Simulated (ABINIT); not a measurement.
# Beyond one shot: BN (P6_3/mmc), part 3 of 3

How far does self-consistency move the gap of BN (P6_3/mmc)?

ABINIT 10.8.3; PBE and many-body steps on it, plane waves. Known limits of the many-body steps: not at the basis limit; coarse k mesh.

So far. Step 11 (QSGW, cycle 3): Against the cycle before, the gap moves by −0.087 eV.

### 13. Screening, 6×6×2 mesh, 66 bands, screening to 136.1 eV

This step: RPA screening on PBE from quasiparticle energies and orbitals, plane waves, norm-conserving pseudopotentials.

The input, run.abi:

```
acell 3*1.0 Angstrom
rprim 
  2.503989999987 0.000000000003 0.000000000000
  -1.251994999996 2.168518950810 0.000000000000
  0.000000000000 0.000000000000 6.661200000000
ntypat 2
znucl 5 7
natom 4
typat 1 1 2 2
xred 
  0.333333333333 0.666666666667 0.250000000000
  0.666666666667 0.333333333333 0.750000000000
  0.333333333333 0.666666666667 0.750000000000
  0.666666666667 0.333333333333 0.250000000000
pp_dirpath "pseudos"
pseudos "B.upf, N.upf"
ecut 36
ngkpt 6 6 2
nshiftk 1
shiftk 0 0 0
kptopt 1
chksymbreak 0
istwfk *1
occopt 1
irdwfk 1
optdriver 3
nband 66
ecuteps 5
inclvkb 2
awtr 1
symchi 1
irdqps 1
gwcalctyp 28
nqptdm 13
qptdm 
  0.1666666667 0.0000000000 0.0000000000
  0.3333333333 0.0000000000 0.0000000000
  0.5000000000 0.0000000000 0.0000000000
  0.1666666667 0.1666666667 0.0000000000
  0.3333333333 0.1666666667 0.0000000000
  0.3333333333 0.3333333333 0.0000000000
  0.0000000000 0.0000000000 0.5000000000
  0.1666666667 0.0000000000 0.5000000000
  0.3333333333 0.0000000000 0.5000000000
  0.5000000000 0.0000000000 0.5000000000
  0.1666666667 0.1666666667 0.5000000000
  0.3333333333 0.1666666667 0.5000000000
  0.3333333333 0.3333333333 0.5000000000
indata_prefix "in"
outdata_prefix "out"
tmpdata_prefix "tmp"
```

The input, mrgscr.stdin:

```
2
merged
q0_SCR
out_SCR
1
```

Command:

```
> OMP_NUM_THREADS=1 mpirun -n 8 abinit run.abi > log; mrgscr < mrgscr.stdin
```

The log of the run:

```text
.Version 10.8.3 of ABINIT. v10.8.2 released Aug 2026.

 Symmetries : space group P6_3/m m c (#194); Bravais hP (primitive hexag.)
[... echo of the input left out ...]
== DATASET  1 ==================================================================
-   mpi_nproc: 8, omp_nthreads: 1 (-1 if OMP is not activated)

--- !DatasetInfo
iteration_state: {dtset: 1, }
dimensions: {natom: 4, nkpt: 14, mband: 66, nsppol: 1, nspinor: 1, nspden: 1, mpw: 2542, }
cutoff_energies: {ecut:  36.0, pawecutdg:  -1.0, }
[...]
q-point number  1        q = ( 0.166667, 0.000000, 0.000000) [r.l.u.]
--------------------------------------------------------------------------------
[... chi0 elements left out ...]
  Average fulfillment of the sum rule on Im[epsilon] for q-point    2 :     97.12  [%]

--------------------------------------------------------------------------------
  q-point number  2        q = ( 0.333333, 0.000000, 0.000000) [r.l.u.]
--------------------------------------------------------------------------------
[... chi0 elements left out ...]
  Average fulfillment of the sum rule on Im[epsilon] for q-point    3 :     85.55  [%]

 [... 11 further q-points ...]
```

Elapsed: 7.2 s, on 8 MPI ranks of Arm Neoverse V2, shared host; peak memory 0.85 GiB.

Numbers from this step:

```
plasma frequency                    : 24.70 eV
plane waves in the screening matrix : 139
```

This screening reads the quasiparticle levels of the cycle before.

### 14. QSGW, cycle 4

This step: QSGW on PBE, plane waves, norm-conserving pseudopotentials.

run.abi, as its differences from that of step 13:

```diff
@@ -25,12 +25,10 @@
 irdwfk 1
-optdriver 3
+optdriver 4
 nband 66
-ecuteps 5
-inclvkb 2
-awtr 1
-symchi 1
-irdqps 1
 gwcalctyp 28
-nqptdm 13
-qptdm 
+ecutsigx 36
+symsigma 0
+nkptgw 14
+kptgw 
+  0.0000000000 0.0000000000 0.0000000000
   0.1666666667 0.0000000000 0.0000000000
@@ -48,2 +46,21 @@
   0.3333333333 0.3333333333 0.5000000000
+bdgw 
+  1 14
+  1 14
+  1 14
+  1 14
+  1 14
+  1 14
+  1 14
+  1 14
+  1 14
+  1 14
+  1 14
+  1 14
+  1 14
+  1 14
+ecuteps 5
+irdscr 1
+ppmodel 1
+irdqps 1
 indata_prefix "in"
```

Command:

```
> OMP_NUM_THREADS=1 mpirun -n 8 abinit run.abi > log
```

The log of the run:

```text
.Version 10.8.3 of ABINIT. v10.8.2 released Aug 2026.

 Symmetries : space group P6_3/m m c (#194); Bravais hP (primitive hexag.)
[... echo of the input left out ...]
== DATASET  1 ==================================================================
-   mpi_nproc: 8, omp_nthreads: 1 (-1 if OMP is not activated)

--- !DatasetInfo
iteration_state: {dtset: 1, }
dimensions: {natom: 4, nkpt: 14, mband: 66, nsppol: 1, nspinor: 1, nspden: 1, mpw: 2542, }
cutoff_energies: {ecut:  36.0, pawecutdg:  -1.0, }
[...]
.  kptgw no:  3; Maximum DeltaE = (  -0.076   0.000) for band index:  2
[...]
.  kptgw no: 13; Maximum DeltaE = (  -0.056  -0.000) for band index:  8
.  kptgw no: 14; Maximum DeltaE = (  -0.105  -0.006) for band index: 14

== END DATASET(S) ==============================================================
================================================================================

 -outvars: echo values of variables after computation  --------
           etotal      0.0000000000E+00
            nband          66
             nkpt          14
          spgroup         194
 [... the other variables as echoed above ...]

 Calculation completed.
```

Run time: 49 s. Hardware: 8 MPI ranks; peak memory 2 GiB.

Numbers from this step:

* quasiparticle gap on the mesh: 6.324 eV
* gap of the density functional on the mesh: 4.314 eV
* k of the valence top: 0.3333, 0.3333, 0.5
* k of the conduction bottom: 0.5, 0, 0
* least direct quasiparticle gap on the computed points: 6.84 eV

Against the cycle before, the gap moves by +0.067 eV.

### 15. Screening, 6×6×2 mesh, 66 bands, screening to 136.1 eV

This step: RPA screening on PBE, plane waves, norm-conserving pseudopotentials.

The input, run.abi:

```
acell 3*1.0 Angstrom
rprim 
  2.503989999987 0.000000000003 0.000000000000
  -1.251994999996 2.168518950810 0.000000000000
  0.000000000000 0.000000000000 6.661200000000
ntypat 2
znucl 5 7
natom 4
typat 1 1 2 2
xred 
  0.333333333333 0.666666666667 0.250000000000
  0.666666666667 0.333333333333 0.750000000000
  0.333333333333 0.666666666667 0.750000000000
  0.666666666667 0.333333333333 0.250000000000
pp_dirpath "pseudos"
pseudos "B.upf, N.upf"
ecut 36
ngkpt 6 6 2
nshiftk 1
shiftk 0 0 0
kptopt 1
chksymbreak 0
istwfk *1
occopt 1
irdwfk 1
optdriver 3
nband 66
ecuteps 5
inclvkb 2
awtr 1
symchi 1
gwcalctyp 28
mbpt_sciss 2.351 eV
nqptdm 1
qptdm 
  0 0 0
indata_prefix "in"
outdata_prefix "out"
tmpdata_prefix "tmp"
```

The log of the run:

```text
.Version 10.8.3 of ABINIT. v10.8.2 released Aug 2026.

 Symmetries : space group P6_3/m m c (#194); Bravais hP (primitive hexag.)
[... echo of the input left out ...]
== DATASET  1 ==================================================================
-   mpi_nproc: 8, omp_nthreads: 1 (-1 if OMP is not activated)

--- !DatasetInfo
iteration_state: {dtset: 1, }
dimensions: {natom: 4, nkpt: 14, mband: 66, nsppol: 1, nspinor: 1, nspden: 1, mpw: 2542, }
cutoff_energies: {ecut:  36.0, pawecutdg:  -1.0, }
[...]
[... chi0 elements left out ...]
 For q-point:  0.000010 0.000020 0.000030
  dielectric constant =   3.5491
  dielectric constant without local fields =   3.7658

  Average fulfillment of the sum rule on Im[epsilon] for q-point    1 :     81.96  [%]
[... wings left out ...]
== END DATASET(S) ==============================================================
================================================================================

 -outvars: echo values of variables after computation  --------
           etotal      0.0000000000E+00
            nband          66
             nkpt          14
          spgroup         194
 [... the other variables as echoed above ...]

 Calculation completed.
```

Wall time 2.9 s (8 MPI ranks); peak memory 0.12 GiB.

This step gave:

| Quantity | Value |
| --- | --- |
| ε∞ with local fields, on this mesh, along the program's q direction | 3.549 |
| the same without local fields | 3.766 |
| plasma frequency | 24.70 eV |
| plane waves in the screening matrix | 139 |

This screening uses the functional's bands under a rigid shift, the mean opening of the cycle before.

### 16. Screening, 6×6×2 mesh, 66 bands, screening to 136.1 eV

This step: RPA screening on PBE from quasiparticle energies and orbitals, plane waves, norm-conserving pseudopotentials.

run.abi, as its differences from that of step 15:

```diff
@@ -31,7 +31,19 @@
 symchi 1
+irdqps 1
 gwcalctyp 28
-mbpt_sciss 2.351 eV
-nqptdm 1
+nqptdm 13
 qptdm 
-  0 0 0
+  0.1666666667 0.0000000000 0.0000000000
+  0.3333333333 0.0000000000 0.0000000000
+  0.5000000000 0.0000000000 0.0000000000
+  0.1666666667 0.1666666667 0.0000000000
+  0.3333333333 0.1666666667 0.0000000000
+  0.3333333333 0.3333333333 0.0000000000
+  0.0000000000 0.0000000000 0.5000000000
+  0.1666666667 0.0000000000 0.5000000000
+  0.3333333333 0.0000000000 0.5000000000
+  0.5000000000 0.0000000000 0.5000000000
+  0.1666666667 0.1666666667 0.5000000000
+  0.3333333333 0.1666666667 0.5000000000
+  0.3333333333 0.3333333333 0.5000000000
 indata_prefix "in"
```

mrgscr.stdin is that of step 13.

Command:

```
> OMP_NUM_THREADS=1 mpirun -n 8 abinit run.abi > log; mrgscr < mrgscr.stdin
```

The log of the run:

```text
.Version 10.8.3 of ABINIT. v10.8.2 released Aug 2026.

 Symmetries : space group P6_3/m m c (#194); Bravais hP (primitive hexag.)
[... echo of the input left out ...]
== DATASET  1 ==================================================================
-   mpi_nproc: 8, omp_nthreads: 1 (-1 if OMP is not activated)

--- !DatasetInfo
iteration_state: {dtset: 1, }
dimensions: {natom: 4, nkpt: 14, mband: 66, nsppol: 1, nspinor: 1, nspden: 1, mpw: 2542, }
cutoff_energies: {ecut:  36.0, pawecutdg:  -1.0, }
[...]
q-point number  1        q = ( 0.166667, 0.000000, 0.000000) [r.l.u.]
--------------------------------------------------------------------------------
[... chi0 elements left out ...]
  Average fulfillment of the sum rule on Im[epsilon] for q-point    2 :     97.09  [%]

--------------------------------------------------------------------------------
  q-point number  2        q = ( 0.333333, 0.000000, 0.000000) [r.l.u.]
--------------------------------------------------------------------------------
[... chi0 elements left out ...]
  Average fulfillment of the sum rule on Im[epsilon] for q-point    3 :     85.57  [%]

 [... 11 further q-points ...]
```

The job ended after 7.8 s (8 MPI ranks; peak memory 0.85 GiB; 61 s of CPU time).

This step gave:

- plasma frequency: 24.70 eV
- plane waves in the screening matrix: 139

This screening reads the quasiparticle levels of the cycle before.

### 17. QSGW, cycle 5

This step: QSGW on PBE, plane waves, norm-conserving pseudopotentials.

run.abi, as its differences from that of step 16:

```diff
@@ -25,12 +25,10 @@
 irdwfk 1
-optdriver 3
+optdriver 4
 nband 66
-ecuteps 5
-inclvkb 2
-awtr 1
-symchi 1
-irdqps 1
 gwcalctyp 28
-nqptdm 13
-qptdm 
+ecutsigx 36
+symsigma 0
+nkptgw 14
+kptgw 
+  0.0000000000 0.0000000000 0.0000000000
   0.1666666667 0.0000000000 0.0000000000
@@ -48,2 +46,21 @@
   0.3333333333 0.3333333333 0.5000000000
+bdgw 
+  1 14
+  1 14
+  1 14
+  1 14
+  1 14
+  1 14
+  1 14
+  1 14
+  1 14
+  1 14
+  1 14
+  1 14
+  1 14
+  1 14
+ecuteps 5
+irdscr 1
+ppmodel 1
+irdqps 1
 indata_prefix "in"
```

Command:

```
> OMP_NUM_THREADS=1 mpirun -n 8 abinit run.abi > log
```

The log of the run:

```text
.Version 10.8.3 of ABINIT. v10.8.2 released Aug 2026.

 Symmetries : space group P6_3/m m c (#194); Bravais hP (primitive hexag.)
[... echo of the input left out ...]
== DATASET  1 ==================================================================
-   mpi_nproc: 8, omp_nthreads: 1 (-1 if OMP is not activated)

--- !DatasetInfo
iteration_state: {dtset: 1, }
dimensions: {natom: 4, nkpt: 14, mband: 66, nsppol: 1, nspinor: 1, nspden: 1, mpw: 2542, }
cutoff_energies: {ecut:  36.0, pawecutdg:  -1.0, }
[...]
.  kptgw no:  3; Maximum DeltaE = (   0.031  -0.015) for band index:  2
[...]
.  kptgw no: 13; Maximum DeltaE = (   0.017   0.025) for band index:  1
.  kptgw no: 14; Maximum DeltaE = (   0.045  -0.006) for band index: 13

== END DATASET(S) ==============================================================
================================================================================

 -outvars: echo values of variables after computation  --------
           etotal      0.0000000000E+00
            nband          66
             nkpt          14
          spgroup         194
 [... the other variables as echoed above ...]

 Calculation completed.
```

It took 49 s on 8 MPI ranks; peak memory 2 GiB.

Numbers from this step:

```yaml
quasiparticle_gap_on_the_mesh: 6.299 eV
gap_of_the_density_functional_on_the_mesh: 4.314 eV
k_of_the_valence_top: 0.3333, 0.3333, 0.5
k_of_the_conduction_bottom: 0.5, 0, 0
least_direct_quasiparticle_gap_on_the_computed_points: 6.818 eV
```

Against the cycle before, the gap moves by −0.025 eV.

### 18. Screening, 6×6×2 mesh, 66 bands, screening to 136.1 eV

This step: RPA screening on PBE, plane waves, norm-conserving pseudopotentials.

The input, run.abi:

```
acell 3*1.0 Angstrom
rprim 
  2.503989999987 0.000000000003 0.000000000000
  -1.251994999996 2.168518950810 0.000000000000
  0.000000000000 0.000000000000 6.661200000000
ntypat 2
znucl 5 7
natom 4
typat 1 1 2 2
xred 
  0.333333333333 0.666666666667 0.250000000000
  0.666666666667 0.333333333333 0.750000000000
  0.333333333333 0.666666666667 0.750000000000
  0.666666666667 0.333333333333 0.250000000000
pp_dirpath "pseudos"
pseudos "B.upf, N.upf"
ecut 36
ngkpt 6 6 2
nshiftk 1
shiftk 0 0 0
kptopt 1
chksymbreak 0
istwfk *1
occopt 1
irdwfk 1
optdriver 3
nband 66
ecuteps 5
inclvkb 2
awtr 1
symchi 1
gwcalctyp 28
mbpt_sciss 2.340 eV
nqptdm 1
qptdm 
  0 0 0
indata_prefix "in"
outdata_prefix "out"
tmpdata_prefix "tmp"
```

The log of the run:

```text
.Version 10.8.3 of ABINIT. v10.8.2 released Aug 2026.

 Symmetries : space group P6_3/m m c (#194); Bravais hP (primitive hexag.)
[... echo of the input left out ...]
== DATASET  1 ==================================================================
-   mpi_nproc: 8, omp_nthreads: 1 (-1 if OMP is not activated)

--- !DatasetInfo
iteration_state: {dtset: 1, }
dimensions: {natom: 4, nkpt: 14, mband: 66, nsppol: 1, nspinor: 1, nspden: 1, mpw: 2542, }
cutoff_energies: {ecut:  36.0, pawecutdg:  -1.0, }
[...]
[... chi0 elements left out ...]
 For q-point:  0.000010 0.000020 0.000030
  dielectric constant =   3.5516
  dielectric constant without local fields =   3.7685

  Average fulfillment of the sum rule on Im[epsilon] for q-point    1 :     81.93  [%]
[... wings left out ...]
== END DATASET(S) ==============================================================
================================================================================

 -outvars: echo values of variables after computation  --------
           etotal      0.0000000000E+00
            nband          66
             nkpt          14
          spgroup         194
 [... the other variables as echoed above ...]

 Calculation completed.
```

The job ended after 3 s (8 MPI ranks; peak memory 0.12 GiB).

This step gave:

- ε∞ with local fields, on this mesh, along the program's q direction: 3.552
- the same without local fields: 3.768
- plasma frequency: 24.70 eV
- plane waves in the screening matrix: 139

This screening uses the functional's bands under a rigid shift, the mean opening of the cycle before.

### 19. Screening, 6×6×2 mesh, 66 bands, screening to 136.1 eV

This step: RPA screening on PBE from quasiparticle energies and orbitals, plane waves, norm-conserving pseudopotentials.

run.abi, as its differences from that of step 18:

```diff
@@ -31,7 +31,19 @@
 symchi 1
+irdqps 1
 gwcalctyp 28
-mbpt_sciss 2.340 eV
-nqptdm 1
+nqptdm 13
 qptdm 
-  0 0 0
+  0.1666666667 0.0000000000 0.0000000000
+  0.3333333333 0.0000000000 0.0000000000
+  0.5000000000 0.0000000000 0.0000000000
+  0.1666666667 0.1666666667 0.0000000000
+  0.3333333333 0.1666666667 0.0000000000
+  0.3333333333 0.3333333333 0.0000000000
+  0.0000000000 0.0000000000 0.5000000000
+  0.1666666667 0.0000000000 0.5000000000
+  0.3333333333 0.0000000000 0.5000000000
+  0.5000000000 0.0000000000 0.5000000000
+  0.1666666667 0.1666666667 0.5000000000
+  0.3333333333 0.1666666667 0.5000000000
+  0.3333333333 0.3333333333 0.5000000000
 indata_prefix "in"
```

mrgscr.stdin is that of step 16.

Command:

```
> OMP_NUM_THREADS=1 mpirun -n 8 abinit run.abi > log; mrgscr < mrgscr.stdin
```

The log of the run:

```text
.Version 10.8.3 of ABINIT. v10.8.2 released Aug 2026.

 Symmetries : space group P6_3/m m c (#194); Bravais hP (primitive hexag.)
[... echo of the input left out ...]
== DATASET  1 ==================================================================
-   mpi_nproc: 8, omp_nthreads: 1 (-1 if OMP is not activated)

--- !DatasetInfo
iteration_state: {dtset: 1, }
dimensions: {natom: 4, nkpt: 14, mband: 66, nsppol: 1, nspinor: 1, nspden: 1, mpw: 2542, }
cutoff_energies: {ecut:  36.0, pawecutdg:  -1.0, }
[...]
q-point number  1        q = ( 0.166667, 0.000000, 0.000000) [r.l.u.]
--------------------------------------------------------------------------------
[... chi0 elements left out ...]
  Average fulfillment of the sum rule on Im[epsilon] for q-point    2 :     97.12  [%]

--------------------------------------------------------------------------------
  q-point number  2        q = ( 0.333333, 0.000000, 0.000000) [r.l.u.]
--------------------------------------------------------------------------------
[... chi0 elements left out ...]
  Average fulfillment of the sum rule on Im[epsilon] for q-point    3 :     85.57  [%]

 [... 11 further q-points ...]
```

Elapsed: 7.7 s, on 8 MPI ranks; peak memory 0.85 GiB; 61 s of CPU time.

Numbers from this step:

```yaml
plasma_frequency: 24.70 eV
plane_waves_in_the_screening_matrix: 139
```

This screening reads the quasiparticle levels of the cycle before.

### 20. QSGW, cycle 6

This step: QSGW on PBE, plane waves, norm-conserving pseudopotentials.

run.abi, as its differences from that of step 19:

```diff
@@ -25,12 +25,10 @@
 irdwfk 1
-optdriver 3
+optdriver 4
 nband 66
-ecuteps 5
-inclvkb 2
-awtr 1
-symchi 1
-irdqps 1
 gwcalctyp 28
-nqptdm 13
-qptdm 
+ecutsigx 36
+symsigma 0
+nkptgw 14
+kptgw 
+  0.0000000000 0.0000000000 0.0000000000
   0.1666666667 0.0000000000 0.0000000000
@@ -48,2 +46,21 @@
   0.3333333333 0.3333333333 0.5000000000
+bdgw 
+  1 14
+  1 14
+  1 14
+  1 14
+  1 14
+  1 14
+  1 14
+  1 14
+  1 14
+  1 14
+  1 14
+  1 14
+  1 14
+  1 14
+ecuteps 5
+irdscr 1
+ppmodel 1
+irdqps 1
 indata_prefix "in"
```

Command:

```
> OMP_NUM_THREADS=1 mpirun -n 8 abinit run.abi > log
```

The log of the run:

```text
.Version 10.8.3 of ABINIT. v10.8.2 released Aug 2026.

 Symmetries : space group P6_3/m m c (#194); Bravais hP (primitive hexag.)
[... echo of the input left out ...]
== DATASET  1 ==================================================================
-   mpi_nproc: 8, omp_nthreads: 1 (-1 if OMP is not activated)

--- !DatasetInfo
iteration_state: {dtset: 1, }
dimensions: {natom: 4, nkpt: 14, mband: 66, nsppol: 1, nspinor: 1, nspden: 1, mpw: 2542, }
cutoff_energies: {ecut:  36.0, pawecutdg:  -1.0, }
[...]
.  kptgw no:  3; Maximum DeltaE = (  -0.016  -0.009) for band index:  1
[...]
.  kptgw no: 13; Maximum DeltaE = (  -0.010   0.023) for band index:  2
.  kptgw no: 14; Maximum DeltaE = (  -0.009   0.017) for band index:  2

== END DATASET(S) ==============================================================
================================================================================

 -outvars: echo values of variables after computation  --------
           etotal      0.0000000000E+00
            nband          66
             nkpt          14
          spgroup         194
 [... the other variables as echoed above ...]

 Calculation completed.
```

Elapsed: 49 s, on 8 MPI ranks; peak memory 2 GiB.

This step gave:

* quasiparticle gap on the mesh: 6.310 eV
* gap of the density functional on the mesh: 4.314 eV
* k of the valence top: 0.3333, 0.3333, 0.5
* k of the conduction bottom: 0.5, 0, 0
* least direct quasiparticle gap on the computed points: 6.828 eV

Against the cycle before, the gap moves by +0.011 eV.

### 21. The runs together

Times are wall times on 8 MPI ranks of Arm Neoverse V2, shared host, good to a factor of about two. A run's time includes the screening step that it read.

```tsv
run	mesh	bands	screening cutoff (eV)	DFT gap (eV)	gap on the mesh (eV)	direct (eV)	ε∞ used	time
G0W0	6×6×2	66	136.1	4.314	5.553	6.046	4.24	12 s
QSGW, cycle 1	6×6×2	66	136.1	4.314	5.822	6.345	4.24	56 s
QSGW, cycle 2	6×6×2	66	136.1	4.314	6.344	6.853	3.66	58 s
QSGW, cycle 3	6×6×2	66	136.1	4.314	6.257	6.780	3.55	58 s
QSGW, cycle 4	6×6×2	66	136.1	4.314	6.324	6.840	3.56	59 s
QSGW, cycle 5	6×6×2	66	136.1	4.314	6.299	6.818	3.55	60 s
QSGW, cycle 6	6×6×2	66	136.1	4.314	6.310	6.828	3.55	60 s
```

### 22. Outcome

* G0W0: 5.553 eV
* QSGW, cycle 1: 5.822 eV
* QSGW, cycle 2: 6.344 eV
* QSGW, cycle 3: 6.257 eV
* QSGW, cycle 4: 6.324 eV
* QSGW, cycle 5: 6.299 eV
* QSGW, cycle 6: 6.310 eV
* known limits: not at the basis limit; coarse k mesh

Only the bands that the input lists are updated; the others, empty or deep, keep the functional's energies or take a rigid shift. QSGW ends at 6.31 eV, +0.76 eV from G0W0, after 6 cycles that took 5.7 min beside the first screening; the last moved the gap by 0.011 eV. Against experiment, by QSGW, cycle 6: the gap of 6.31 eV lies +0.33 eV from the measured 5.98 eV (exciton, quoted 2008). An exciton line or allowed optical edge lies below the quasiparticle gap by the binding energy; a forbidden edge can push the onset above it. These are gaps on the mesh, at modest bands and cutoff. The calculation has static nuclei and no excitons; a measured gap holds zero-point and thermal motion, which mostly lowers it. Bands and cutoff are finite, so the gap is not at the basis limit. The miss can reach some tenths of an eV and take either sign; the mesh is an error of its own. The 6×6×2 mesh is coarse for this cell, which bears on the long-range parts of exchange and screening. In the updated screening the q = 0 part is built from Kohn-Sham bands under a rigid shift, the other q from the quasiparticle levels.

[Paths, hosts, dates, memory and timing lines, banners, echoed tables and standing remarks are left out of the program output.]

[Logs are printed without paths, hosts, clocks, repeated set-up lines and the standing remarks that a program may print on its own settings, such as how far it seeks lower states.]

[Runs of the session that timed out or met a known fault of the program may be left out.]

[Hosts, paths, dates, database ids (printed as entryN), source tags and the programs' standing remarks are cut or masked in the printed files.]

[G0W0 gaps are taken among the corrected bands and points alone; a level outside them can change the order at an edge.]

[Where the unnamed code stands beside ABINIT at settings called matched, ABINIT's density can come from a denser mesh and the files from another edition; pairs whose starting gaps differed by over 0.03 eV were left out, so agreement reads better than it is.]
